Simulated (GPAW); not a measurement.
# Second-order optical response of CdS (Hawleyite)

Wanted: χ(2) of CdS (Hawleyite) below and across the gap.

Program: GPAW 26.7.0. Level of theory: DFT, revPBE, plane-wave PAW (GPAW data sets), scalar-relativistic, independent-particle second-harmonic generation. Results are calculated unless marked as measured.

## (1) The structure

It takes space group F-43m (No. 216, cubic). Conventional cell: a = 5.833 Å, b = 5.833 Å, c = 5.833 Å, α = 90.00°, β = 90.00°, γ = 90.00°. Nearest to Cd lie 4 S at 2.53 Å. Nearest to S lie 4 Cd at 2.53 Å. Farther neighbours and most contacts between anions are not listed.

## (2) Ground state

First the ground state: is it a metal or has it a gap?

This step: DFT, revPBE, plane-wave PAW (GPAW data sets), scalar-relativistic, ground state (GPAW 26.7.0).

File gs.py:

```python
from ase import Atoms
from ase.dft.bandgap import bandgap
from gpaw import GPAW, PW, FermiDirac

atoms = Atoms(['Cd', 'S'],
              cell=[[0.000000000000, 2.916500000000, 2.916500000000],
                    [2.916500000000, 0.000000000000, 2.916500000000],
                    [2.916500000000, 2.916500000000, 0.000000000000]],
              scaled_positions=[[0.000000000000, 0.000000000000, 0.000000000000],
                                [0.750000000000, 0.750000000000, 0.750000000000]],
              pbc=[True, True, True])
atoms.calc = GPAW(mode=PW(500), xc='revPBE', kpts={'size': (7, 7, 7), 'gamma': True},
                  occupations=FermiDirac(0.05), maxiter=150, txt='gs.txt')
print('energy (eV)', atoms.get_potential_energy())
print('Fermi level (eV)', atoms.calc.get_fermi_level())
print('valence electrons', atoms.calc.get_number_of_electrons())
print('gap (eV)', bandgap(atoms.calc, output=None)[0])
print('direct gap (eV)', bandgap(atoms.calc, direct=True, output=None)[0])
atoms.calc.write('gs.gpw')
```

Run with:

```sh
OMP_NUM_THREADS=1 python gs.py
```

Numbers of over 12 decimals in the logs are rounded to 6 here.

Log:

```text
__  _  _
 | _ |_)|_||  |
 |__||  | ||/\| - 26.7.0

Versions:
  Python: 3.12.14
  ASE:    3.29.0
  Numpy:  2.5.5
  Scipy:  1.18.1
  Libxc:  7.0.0

Input parameters:
  mode=PW(ecut=500.0),
  kpts=MonkhorstPack(size=(7, 7, 7), gamma=True),
  maxiter=150,
  occupations=Occupations(name='fermi-dirac', width=0.05, fixmagmom=False),
  xc=XC(name='revPBE')

Diagonalizing LCAO Hamiltonian
Converting LCAO to pw mode

[...]
|          1 |        -4.003 |     2.000 |
|          2 |        -4.003 |     2.000 |
[...]
|         11 |        10.243 |     0.000 |
|         12 |        10.243 |     0.000 |

Gap: 1.264 eV
Transition (v -> c):
  (s=0, k=0, n=8, [0.00, 0.00, 0.00]) -> (s=0, k=0, n=9, [0.00, 0.00, 0.00])
No difference between direct/indirect transitions

--- standard output ---
energy (eV) -5.724326
Fermi level (eV) 4.353355
valence electrons 18.0
gap (eV) 1.264051
direct gap (eV) 1.264051
[key lines of the parts left out:]
Converged in 9 steps
Free energy:      -5.724326
dipole moment: (-16.457835, -16.457835, -16.457835)  # |e|*Ang
```

The job ended after 6.9 s (1 thread of Intel Xeon Platinum 8488C (Sapphire Rapids), shared host; peak memory 0.15 GiB).

Read-outs, printed or worked out from the files:

| Property | Result |
| --- | --- |
| energy | -5.724 eV |
| Fermi energy | 4.353 eV |
| gap on the k-mesh | 1.264 eV |
| direct gap on the mesh | 1.264 eV |
| electrons | 18 |

There is a gap, 1.26 eV on this mesh (points off the mesh can give less).

## (3) Momentum matrix elements

Second-order sums need momentum matrix elements between all pairs of bands on a mesh that isn't folded by the point group.

This step: DFT, revPBE, plane-wave PAW (GPAW data sets), scalar-relativistic, bands at fixed density, momentum matrix elements (GPAW 26.7.0).

File nlo.py:

```python
from ase.dft.bandgap import bandgap
from gpaw import GPAW, FermiDirac
from gpaw.nlopt.matrixel import make_nlodata

calc = GPAW('gs.gpw').fixed_density(kpts={'size': (10, 10, 10), 'gamma': False}, nbands=25, convergence={'bands': 19},
                                    occupations=FermiDirac(0.001), symmetry={'point_group': False, 'time_reversal': True}, txt='nlo.txt')
print('gap (eV)', bandgap(calc, output=None)[0])
print('direct gap (eV)', bandgap(calc, direct=True, output=None)[0])
print('top band over the Fermi level (eV)', min(calc.get_eigenvalues(kpt=k)[18] for k in range(len(calc.get_ibz_k_points()))) - calc.get_fermi_level())
calc.write('nlo.gpw', mode='all')
make_nlodata('nlo.gpw', ni=0, nf=19).write('mml.npz')
```

Run with:

```sh
OMP_NUM_THREADS=1 python nlo.py
```

Log:

```text
Diagonalizing LCAO Hamiltonian
Converting LCAO to pw mode
convergence criteria:
- Maximum integral of absolute [eigenst]ate change: 4e-08 eV^2 / valence electron
maximum number of iterations: 150

SCF iterations
|iter     |      energy | eigst |  dens |
|iter:   1||             | +2.60 |       |
|iter:   2||             | +0.63 |       |
|iter:   3||             | -1.21 |       |
|iter:   4||             | -2.84 |       |
|iter:   5||             | -4.27 |       |
|iter:   6||             | -5.66 |       |
|iter:   7||             | -6.92 |       |
[...]
Python: 3.12.14
  ASE:    3.29.0
  Numpy:  2.5.5
  Scipy:  1.18.1
  Libxc:  7.0.0

Input parameters:
  mode=PW(ecut=500.0),
  convergence={'bands': 19},
  gpts=array([24, 24, 24]),
  kpts=MonkhorstPack(size=(10, 10, 10), gamma=False),
  maxiter=150,
  nbands=25,
  occupations=Occupations(name='fermi-dirac', width=0.001, fixmagmom=False),
  parallel={},
  symmetry=Symmetry(point_group=False),
  xc=XC(name='revPBE')

--- standard output ---
gap (eV) 1.488404
direct gap (eV) 1.488404
top band over the Fermi level (eV) 12.991273
At least 0.02 GB of memory is required on master.
Calculating momentum matrix elements for spin channel 0.
11.235237s |----------------------------------------| Time: 5.490s
```

Wall time 3.1 min (1 thread); peak memory 0.59 GiB.

This step gave:

| Item | Value |
| --- | --- |
| direct gap on the mesh | 1.488 eV |

## (4) Second-harmonic generation

The second-order response, which needs sums over three bands.

This step: DFT, revPBE, plane-wave PAW (GPAW data sets), scalar-relativistic, independent-particle second-harmonic generation (GPAW 26.7.0).

File shg.py:

```python
import numpy as np
from gpaw.mpi import world
from gpaw.nlopt.basic import NLOData
from gpaw.nlopt.shg import get_shg

nlodata = NLOData.load('mml.npz', comm=world)
w = np.linspace(0.05, 6, 121)
for pol in ['xyz']:
    x = get_shg(nlodata, freqs=w, eta=0.05, pol=pol, eshift=0.5, gauge='lg', out_name=f'shg_{pol}.npy')
    np.savetxt(f'shg_{pol}.txt', np.c_[w, x[1].real * 1e12, x[1].imag * 1e12], fmt='%.5g', header='eV, Re and Im chi(2) in pm/V')
```

Run with:

```sh
OMP_NUM_THREADS=1 python shg.py
```

Log:

```text

--- standard output ---
Calculating SHG spectrum (in 1 cores).
Calculation in the lg gauge for element xyz.
At least 49.58 MB of memory is required.
31.560302s |----------------------------------------| Time: 15.892s
```

It took 17 s on 1 thread; peak memory 0.1 GiB.

This step gave:

* largest chi(2) component at low energy: 43.25 pm/V
* largest chi(2) at a resonance: 595.6 pm/V

The |χ(2)(−2ω;ω,ω)|, xyz by pump photon energy:

pump photon energy (eV), |χ(2)(−2ω;ω,ω)|, xyz (pm/V) and a bar:
```
      0.2         44 #
      0.4         47 #
      0.6         52 #
      0.8         64 ##
      1.0         84 ###
      1.2        104 ####
      1.4         66 ##
      1.6         90 ###
      1.8         58 #
      2.0         99 ####
      2.2        106 ####
      2.4        119 #####
      2.6         83 ###
      2.8         87 ###
      3.0         86 ###
      3.2        133 ######
      3.4        196 ##########
      3.6        177 #########
      3.8        286 ################
      4.0        519 ##############################
      4.2        149 #######
      4.4         73 ##
      4.6         99 ####
      4.8         41 
      5.0         35 
      5.2         34 
      5.4         63 ##
      5.6         38 
      5.8         48 #
      6.0        116 #####
```

## (5) Scissors in SHG of 1.5 eV

The gap is opened by hand; the transitions move up and the static response falls.

File shg.py:

```python
import numpy as np
from gpaw.mpi import world
from gpaw.nlopt.basic import NLOData
from gpaw.nlopt.shg import get_shg

nlodata = NLOData.load('mml.npz', comm=world)
w = np.linspace(0.05, 6, 121)
for pol in ['xyz']:
    x = get_shg(nlodata, freqs=w, eta=0.2, pol=pol, eshift=1.5, gauge='lg', out_name=f'shg_{pol}.npy')
    np.savetxt(f'shg_{pol}.txt', np.c_[w, x[1].real * 1e12, x[1].imag * 1e12], fmt='%.5g', header='eV, Re and Im chi(2) in pm/V')
```

Run with:

```sh
OMP_NUM_THREADS=1 python shg.py
```

Log:

```text

--- standard output ---
Calculating SHG spectrum (in 1 cores).
Calculation in the lg gauge for element xyz.
At least 49.58 MB of memory is required.
31.081915s |----------------------------------------| Time: 15.664s
```

Elapsed: 16 s, on 1 thread; peak memory 0.1 GiB.

Numbers from this step:

```
largest chi(2) component at low energy : 26.35 pm/V
largest chi(2) at a resonance          : 128.2 pm/V
```

Table of |χ(2)(−2ω;ω,ω)|, xyz by pump photon energy:

```
pump photon energy (eV)  |χ(2)(−2ω;ω,ω)|, xyz (pm/V)
                   0.25                         26.7
                   0.50                         28.0
                   0.75                         30.3
                   1.00                         34.4
                   1.25                         41.4
                   1.50                         49.8
                   1.75                         53.4
                   2.00                         53.6
                   2.25                         58.1
                   2.50                         69.2
                   2.75                         76.6
                   3.00                         72.8
                   3.25                         70.5
                   3.50                         71.5
                   3.75                         97.6
                   4.00                          118
                   4.25                          126
                   4.50                          124
                   4.75                          111
                   5.00                         75.0
                   5.25                         50.5
                   5.50                         38.9
                   5.75                         36.0
                   6.00                         24.3
```

The low-energy χ(2) xyz goes from 43.3 to 26.3 pm/V, at about the same cost with the bands' step included (this step alone took 16 s, against 17 s).

## (6) What came out

```yaml
largest_chi_2_component_at_low_energy_second_harmonic_generation_xyz_scissors_0p5_ev: 43.3 pm/V
largest_chi_2_component_at_low_energy_scissors_in_shg_of_1p5_ev_xyz: 26.3 pm/V
```

What this shows: χ(2) at low energy, read on the largest component that both runs hold, moves in “scissors in SHG of 1.5 eV” (-39 %). The largest component at low energy is 43.3 pm/V with a scissors shift of 0.5 eV; the highest resonance of the components run reaches 596 pm/V on the program's fine grid, a height that hangs on mesh and broadening. Heights and fine structure depend on the k-mesh and the broadening typed. These are independent-particle sums without local fields or excitons; the scissors shift is typed, and χ(2) falls as the gap grows. Besides steps told in other documents, this task had 1 run with a known fault of program or setting; those not told in a step above aren't shown.

[Machine, clock and banner lines and Python warnings are left out of the logs.]

[Logs are printed without paths, hosts, clocks, repeated set-up lines and the standing remarks that a program may print on its own settings, such as how far it seeks lower states.]

[Hosts, paths, dates, database ids (printed as entryN), source tags and the programs' standing remarks are cut or masked in the printed files.]
